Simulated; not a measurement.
## AlNi (Pm-3m): optical mode 1 T1u, doublet against strain, fitted and tested on a withheld row

The database entry behind the starting cell differs from later determinations by our own check (about 0.2 % short), so it need not match the best structure at ambient conditions.

System: AlNi (Pm-3m), 1 Al and 1 Ni in the cell. From the study “AlNi (Pm-3m): modes against biaxial strain in the (111) plane”.

Method: DFT PBEsol, scalar-relativistic, plane waves, PAW; PAW set soft_1. Settings shared by all rows: cutoff 420 eV. These are harmonic frequencies at zero temperature: anharmonic shifts, linewidths and thermal expansion are left out. The runs are without spin polarisation, although the cell has an odd electron count. The PAW files were made for PBE; the program adapts parts of them to the functional of the run, but their partial waves stay those of PBE, an approximation that was not tested in this session. Only the zone centre was solved, so an instability at another wavevector cannot show here.

Optical modes are counted from below at rest and tracked from member to member by their patterns, and modes that stay within 0.3 cm⁻¹ of each other stand once; labels, where given, are those at rest; the edges not held and the atoms are relaxed in each cell; all runs use 16×16×16 k points and Methfessel-Paxton smearing of 0.2 eV.

Computed values, one withheld:

```csv
strain (%),"optical mode 1 T1u, doublet (cm⁻¹)"
-4,365.5
-3,349.8
-2,333.9
-1,318.0
0,302.1
1,286.3
2,270.4
3,254.6
4,?
```

**Question.** What optical mode 1 T1u, doublet should the row at strain = 4 % hold? Fit a suitable law to the other rows.

**Law.** A mode that keeps its pattern shifts smoothly with strain, linearly at first; a cubic holds the slope and its change. In symbols, ω = c0 + c1 x + c2 x² + c3 x³, x in %, with optical mode 1 T1u, doublet in cm⁻¹.

**Fit.** Least squares on 8 rows gives c0 = 302.134, c1 = -15.893, c2 = 0.0048701 and c3 = 0.0040404.

```csv
strain (%),computed,fit,computed − fit
-4,365.5,365.53,-0.03
-3,349.8,349.75,0.05
-2,333.9,333.91,-0.01
-1,318.0,318.03,-0.03
0,302.1,302.13,-0.03
1,286.3,286.25,0.05
2,270.4,270.40,0.00
3,254.6,254.61,-0.01
```

At zero strain the mode shifts by -15.9 cm⁻¹, or -5.26 %, for each percent of strain.

**Prediction.** At strain = 4 % the law predicts 238.90 cm⁻¹. The computed value is 238.8 cm⁻¹, 0.10 below the prediction (under 0.1 % of it). The row lies beyond the fitted rows, so this is an extrapolation. The miss is 3.1 times the rms residual of the fit, 0.03.

Measured cost of this study's runs, whether or not they are used above (PBEsol, AlNi, 2 atoms, cutoff 420 eV), all on 4 threads of Intel Xeon at 2.50GHz (Skylake/Cascade Lake), shared host:

| run | k-mesh | runs | wall time |
| --- | --- | --- | --- |
| cell relaxation | 14×14×14 | 1 | 6.7 s |
| cell relaxation | 16×16×16 | 9 | 6.8 to 25 s each |
| DFPT phonons | 16×16×16 | 9 | 21 to 62 s each |

[Logs are printed without paths, hosts, clocks, repeated set-up lines and the standing remarks that a program may print on its own settings, such as how far it seeks lower states.]

[Hosts, paths, dates, database ids (printed as entryN), source tags and the programs' standing remarks are cut or masked in the printed files.]
